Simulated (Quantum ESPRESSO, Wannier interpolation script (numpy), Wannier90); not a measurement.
# Strain and the Hall conductivities of MnPd, part 2 of 2

How sensitive is the Hall response of MnPd to the lattice?

Quantum ESPRESSO and Wannier90; PBE, plane waves, spinors with spin–orbit coupling; Wannier interpolation.

So far. Step 6 (Interpolation on dense meshes): On the meshes from coarse to fine the spin Hall component z:xy at 100 K reads -9, 56 and 45 (hbar/e) S/cm. The last step changes it by about 27 %, so the sum is not converged.

In doubt: a PseudoDojo file used here is known to give poor structures and forces, which bears on pressures, cells, forces and phonons.

## (7) The state with spin–orbit coupling, Quantum ESPRESSO

Level of this step: PBE plane-wave DFT on spinors with spin-orbit coupling, PseudoDojo norm-conserving fully relativistic potentials (Quantum ESPRESSO).

The cell is changed (axial strain +0.040, counted from the unstrained cell), and the chain is run anew.

Starting order: parallel moments, majority spin along (0.00, 0.00, 1.00).

The cell differs from the one that the last finished run ended in (a 2.877 → 2.821 Å, b 2.877 → 2.821 Å, c 3.585 → 3.728 Å).

File scf.in:

```
&control
  calculation = 'scf', prefix = 'w', outdir = './tmp', pseudo_dir = './pseudo'
/
&system
  ibrav = 0, nat = 2, ntyp = 2
  ecutwfc = 82
  occupations = 'smearing', smearing = 'fd', degauss = 0.003675
  nbnd = 55
  noncolin = .true., lspinorb = .true.
  starting_magnetization(1) = 0.350, angle1(1) = 0.0000, angle2(1) = 0.0000
/
&electrons
  conv_thr = 1e-09, mixing_beta = 0.4, mixing_mode = 'plain', electron_maxstep = 100
/
CELL_PARAMETERS angstrom
 2.82113060 0.00000000 0.00000000
 0.00000000 2.82113060 0.00000000
 0.00000000 0.00000000 3.72840000
ATOMIC_SPECIES
 Mn 1.0 Mn.upf
 Pd 1.0 Pd.upf
ATOMIC_POSITIONS crystal
 Mn 0.00000000 0.00000000 0.00000000
 Pd 0.50000000 0.50000000 0.50000000
K_POINTS automatic
 7 7 6 0 0 0
```

Started as:

```bash
$ OMP_NUM_THREADS=1 mpirun -n 4 pw.x -nk 4 -in scf.in > scf.out
```

Log:

```text
[excerpt: banner, timings and solver notes left out]
[banner, memory and clock lines left out]
     bravais-lattice index     =            0
     lattice parameter (alat)  =       5.3312  a.u.
     unit-cell volume          =     200.2468 (a.u.)^3
     number of atoms/cell      =            2
     number of atomic types    =            2
     number of electrons       =        33.00
[...]
xc contribution           =     -79.07803478 Ry
     ewald contribution        =    -340.11281008 Ry
     total magnetization       =     0.00    -0.00     4.36 Bohr mag/cell
     absolute magnetization    =     4.47 Bohr mag/cell
     convergence has been achieved in  14 iterations
     XML data file, charge density, pseudopotentials, collected wavefunctions
                                        0.00s GPU  (     522 calls)
                                        0.00s GPU  (     522 calls)
[key lines of the parts left out:]
!    total energy              =    -488.79328336 Ry
the Fermi energy is    17.3672 ev
```

Wall time 58 s (4 MPI ranks of Intel Xeon at 2.70GHz, shared host).

This step gave:

```yaml
fermi_energy: 17.37 eV
magnetization: 0, 0, 4.36 μB
absolute_magnetization: 4.47 μB
```

The run ends ferromagnetic, in the typed pattern.

## (8) Subspace and localisation

Wannier90 is run for this member, with up to 200 localisation steps.

File w.win:

```
num_wann = 36
num_bands = 74
exclude_bands = 1-16
dis_win_max = 62.16
dis_froz_max = 20.37
dis_num_iter = 200
dis_conv_tol = 1e-7
dis_mix_ratio = 0.8
num_iter = 200
conv_tol = 1e-6
conv_window = 4
num_print_cycles = 50
guiding_centres = true
spinors = true
spn_formatted = true
write_u_matrices = true
begin projections
f=0.000000,0.000000,0.000000:s;p;d
f=0.500000,0.500000,0.500000:s;p;d
end projections
begin unit_cell_cart
ang
 2.82113060 0.00000000 0.00000000
 0.00000000 2.82113060 0.00000000
 0.00000000 0.00000000 3.72840000
end unit_cell_cart
begin atoms_frac
Mn 0.00000000 0.00000000 0.00000000
Pd 0.50000000 0.50000000 0.50000000
end atoms_frac
mp_grid = 5 5 4
begin kpoints
 0.0000000000 0.0000000000 0.0000000000
 0.0000000000 0.0000000000 0.2500000000
 0.0000000000 0.0000000000 0.5000000000
 ... (the rest of the uniform mesh)
end kpoints
```

Started as:

```bash
$ OMP_NUM_THREADS=1 mpirun -n 4 wannier90.x w > wannier90.out
```

Log:

```text
[excerpt: banners, tables of k-points and intermediate centres left out]
                                    SYSTEM
                                    ------
                              Lattice Vectors (Ang)
                    a_1     2.821131   0.000000   0.000000
                    a_2     0.000000   2.821131   0.000000
                    a_3     0.000000   0.000000   3.728400
                   Unit Cell Volume:      29.67351  (Ang^3)
                        Reciprocal-Space Vectors (Ang^-1)
                    b_1     2.227187   0.000000   0.000000
[...]
 All done: wannier90 exiting
```

Read from the output:

* gauge-invariant spread: 23.70 Å²
* diagonal spread: 0.008049 Å²
* off-diagonal spread: 6.737 Å²
* total spread: 30.45 Å²

Interpolated by postw90 (geninterp) along a path through the zone, the model misses the run's bands near the Fermi energy by 21 meV r.m.s. (176 meV at most).

## (9) Interpolation on dense meshes

The same sums are made on Wannier90's model.

File berry.in:

```
seed = w
model = wannier90
reduce_mesh = true
fermi_energy = 17.36723
temperature = 100
threads = 4
electrons = 17
moments = 0.000 0.000 3.939  0.000 0.000 0.330
meshes = 25 25 20  60 60 48  85 85 68
outer_window = 9.3 62.16
frozen_window = 9.3 20.37
l_leaves_out = 2 5  # p shells of the metals
broadening = 0.05
plane = -0.5 -0.5 -0.0  1 0 0  0 1 0
plane_points = 61
node_window = 0.2
node_mesh = 14
```

Started as:

```bash
$ python berry.py berry.in
```

Log:

```text
Wannier interpolation of Berry-phase quantities

 bands 74, functions 36, k-points 100 (5 5 4), neighbours 6
 states in the outer window: 69 to 73; frozen: 20 to 24
 subspace: Omega_I = 23.7033 A^2 [...]; least singular value of the projections 2.01e-01; [...]; share on the trial orbitals 0.9931
 total spread 30.4486 A^2
   n      centre (A)                     spread (A^2)
   1    0.6253   -0.0227    0.0376     0.8628
   2   -0.0521   -0.0484   -0.6665     0.9363
   3    1.3513    1.3781    1.9342     0.7309
   4   -0.5220   -0.3820    0.0294     0.9396
   5   -0.6124    0.0286    0.0322     0.8556
   6   -0.2100    0.6443    0.0055     0.9315
[...]
sums are averaged over 16 operations of the point group (8 with time reversal)
 Fermi level of the model for 17 electrons at 100 K: 17.4269 eV (+60 meV from the typed one)
 model ready after 34 s

 anomalous Hall conductivity at the Fermi level (S/cm)
   mesh            T = 0: yz          zx          xy    |  T: yz          zx          xy       seconds   points summed
   25   25   20          0.0         0.0      -246.3  |         0.0         0.0      -163.9      26.2     12500
   60   60   48          0.0         0.0      -197.5  |         0.0         0.0      -238.9      39.2     19600
   85   85   68          0.0         0.0      -254.1  |         0.0         0.0      -245.0      78.3     40500
 mesh 25 25 20: spin Hall z:xy x:yz y:zx      32.6     162.8     -83.3; orbital     539.0     765.5    1063.1; Nernst   0.000   0.000   0.338
 mesh 60 60 48: spin Hall z:xy x:yz y:zx      50.7     313.6    -244.5; orbital     525.2     758.2     989.1; Nernst   0.000   0.000  -0.497
 mesh 85 85 68: spin Hall z:xy x:yz y:zx      45.6      75.6    -213.9; orbital     584.5     708.1     902.7; Nernst   0.000   0.000   0.229
 largest part removed by the averaging on the shifted mesh 25 25 20 (noise of model and mesh): ahc 1231, shc 120, ohc 84

 at the Fermi level, T = 100 K: states below 17.001, density of states 0.996 /eV a cell
 anomalous Nernst conductivity yz zx xy (A/(m K)):     0.000     0.000     0.229
 plasma energies xx yy zz (eV):    5.599    5.599    7.065
 spin moment of the model (muB):    0.000    0.000    4.336
 orbital moment about the atoms (muB):   0.0000   0.0000   0.0507
 spin Hall conductivity ((hbar/e) S/cm); rows current, columns field
   x         0.0        0.0        0.0
             0.0        0.0       75.6
             0.0      213.9        0.0
   y         0.0        0.0      -75.6
             0.0        0.0        0.0
          -213.9        0.0        0.0
   z         0.0       45.6        0.0
           -45.6        0.0        0.0
             0.0        0.0        0.0
 orbital (atom-centred) Hall conductivity ((hbar/e) S/cm); rows current, columns field
   x         0.0        0.0        0.0
             0.0        0.0      708.1
             0.0     -902.7        0.0
   y         0.0        0.0     -708.1
             0.0        0.0        0.0
           902.7        0.0        0.0
   z         0.0      584.5        0.0
          -584.5        0.0        0.0
             0.0        0.0        0.0
[...]
curvature map on 61 x 61 points: largest |Omega| x y z (A^2)       12.5       17.2       21.8

 touching points of neighbouring bands within 0.2 eV: 13 found (34 s; the search isn't exhaustive)
    k (fractional)              lower band  E-EF (eV)  Chern number
  -0.0025   0.0005  -0.2550       19       0.195 line or unresolved
   0.2601  -0.4986  -0.3418       16      -0.091 line or unresolved
  -0.3483  -0.4299  -0.0003       16       0.080 line or unresolved
  -0.2781   0.4972  -0.3403       16      -0.087 line or unresolved
  -0.4238  -0.4992   0.3097       16       0.051 line or unresolved
   0.4979  -0.2381  -0.3490       16      -0.097 line or unresolved
  -0.4977  -0.2503   0.3441       16      -0.097       +1
  -0.0900  -0.4999   0.3938       16      -0.044 line or unresolved
   0.2564  -0.4957   0.3449       16      -0.097 line or unresolved
  -0.4986  -0.0461   0.4899       16      -0.072 line or unresolved
  -0.4974   0.1297   0.3833       16      -0.066 line or unresolved
  -0.0342  -0.4922  -0.4141       16      -0.008       +1
  -0.4997  -0.0109   0.4069       17       0.011       +1

 done after 237 s
```

Wall time 4 min (4 threads); peak memory 1.3 GiB.

Counting electrons on the dense mesh moves the Fermi energy by +60 meV from the typed one; the mesh and smearing of the self-consistent run and the miss of the model all enter. All sums of the script use the moved value.

The model follows the run's bands within 1.5 eV of the Fermi energy to 21 meV r.m.s. and 176 meV at worst, inside the 50 and 400 meV that were set as limits.

On the meshes from coarse to fine the Hall conductivity along the spin axis at 100 K reads -164, -239 and -245 S/cm. The last step changes it by about 3 %.

On the meshes from coarse to fine the spin Hall component z:xy at 100 K reads 33, 51 and 46 (hbar/e) S/cm. The last step changes it by about 11 %, so the sum is not converged.

## (10) The other members

The remaining members follow the same steps, on meshes that follow the cell. Their meshes and the values on the three meshes of the zone sum are listed; a run whose values don't stand shows the reason.

```
                 run  SCF mesh  Wannier mesh  finest sum  net moment (μB)  Hall value where the run is magnetic, else spin Hall, on the three meshes
volume strain -0.030     7×7×6         5×5×4    90×90×72             4.39                                                           -279, -304, -310
volume strain -0.060     7×7×6         5×5×4    90×90×72             4.38                                                           -343, -232, -226
 axial strain -0.020     7×7×6         5×5×4    85×85×68             4.41                                                           -365, -420, -398
```

## (11) Trends

```
                 run  Hall conductivity along the spin axis (S/cm)  spin Hall conductivity ((hbar/e) S/cm)  miss along the path near the Fermi energy, r.m.s. (eV)
          unstrained                                          -293                                      45                                                  0.0176
 axial strain +0.040                                          -245                                      46                                                  0.0213
volume strain -0.030                                          -310                                      14                                                  0.0191
volume strain -0.060                                          -226                                       2                                                  0.0204
 axial strain -0.020                                          -398                                     -19                                                   0.018
```

The runs together. The anomalous Hall conductivity by shift of the Fermi energy, zero at the neutral filling:

```
shift of the Fermi energy (eV)  unstrained (S/cm)  axial strain +0.040 (S/cm)  volume strain -0.030 (S/cm)  volume strain -0.060 (S/cm)  axial strain -0.020 (S/cm)
                          -1.4              -2135                        -613                        -1540                        -1636                       -2952
                          -1.2              -2455                       -2865                        -2693                        -3371                       -1777
                          -1.0              -1478                       -1830                        -1372                        -1408                       -1224
                          -0.8               -529                       -1032                         -836                         -896                        -396
                          -0.6               -157                       -93.3                         -362                         -459                       -85.7
                          -0.4               -350                        -394                         -286                         -276                        -345
                          -0.2               -324                        -293                         -355                         -374                        -362
                           0.0               -292                        -245                         -310                         -226                        -398
                           0.2               -354                        -244                         -226                         -220                        -322
                           0.4               -344                        -324                         -368                         -429                        -447
                           0.6               -347                        -307                         -445                         -425                        -480
                           0.8                321                        -469                        -77.8                         -233                         316
                           1.0               -307                         515                         -469                         -241                        -239
                           1.2               -215                       -79.7                         -197                         -102                        -391
                           1.4               -146                        -146                        -1.30                         -174                        -214
```

## (12) Results

| Item | Value |
| --- | --- |
| Hall conductivity along the spin axis, unstrained | -293 S/cm, in doubt |
| Hall conductivity along the spin axis, axial strain +0.040 | -245 S/cm, in doubt |
| Hall conductivity along the spin axis, volume strain -0.030 | -310 S/cm |
| Hall conductivity along the spin axis, volume strain -0.060 | -226 S/cm |
| Hall conductivity along the spin axis, axial strain -0.020 | -398 S/cm |

The Hall conductivity along the spin axis spans -398 to -226, but some of these values are in doubt, so no trend is shown. Atoms moved with the cell and were not relaxed. In doubt for unstrained: the Hall value (on the coarsest mesh the averaging over the point group removed a part that isn't small against it) and the spin Hall value (not converged in the mesh; on the coarsest mesh the averaging over the point group removed a part that isn't small against it). In doubt for axial strain +0.040: the Hall value (on the coarsest mesh the averaging over the point group removed a part that isn't small against it) and the spin Hall value (not converged in the mesh; on the coarsest mesh the averaging over the point group removed a part that isn't small against it). In doubt for volume strain -0.030: the spin Hall value (on the coarsest mesh the averaging over the point group removed a part that isn't small against it). In doubt for volume strain -0.060: the spin Hall value (the coarsest mesh lies far off, so two meshes alone agree; on the coarsest mesh the averaging over the point group removed a part that isn't small against it). In doubt for axial strain -0.020: the spin Hall value (not converged in the mesh; on the coarsest mesh the averaging over the point group removed a part that isn't small against it). The net moments of the self-consistent runs, an atom, are 2.19 μB (unstrained), 2.18 μB (axial strain +0.040), 2.19 μB (volume strain -0.030), 2.19 μB (volume strain -0.060) and 2.21 μB (axial strain -0.020). The last mesh step of the sums reaches 22 S/cm, and differences under that aren't resolved. The non-self-consistent and interface steps are shown for the first run alone. Axial strain changes the main axis by the stated share at fixed volume. Only the intrinsic part is computed; wherever there are carriers, scattering adds side-jump and skew parts of either sign. The typed magnetic state was kept; it was not shown to be the lowest, and a real sample may order otherwise.

[Logs and program files are shortened in this print: banners, set-up blocks, solver, clock and traceback lines can be left out without a mark of their own.]

[Logs are printed without paths, hosts, clocks, repeated set-up lines and the standing remarks that a program may print on its own settings, such as how far it seeks lower states.]

[Hosts, paths, dates, database ids (printed as entryN), source tags and the programs' standing remarks are cut or masked in the printed files.]

[Where a cell is said to come from a database of computed structures, the database is the Materials Project.]

[Lattice constants of own cells that a recipe calls measured were typed without a cited source.]

[This study's Quantum ESPRESSO runs used version 7.5.]
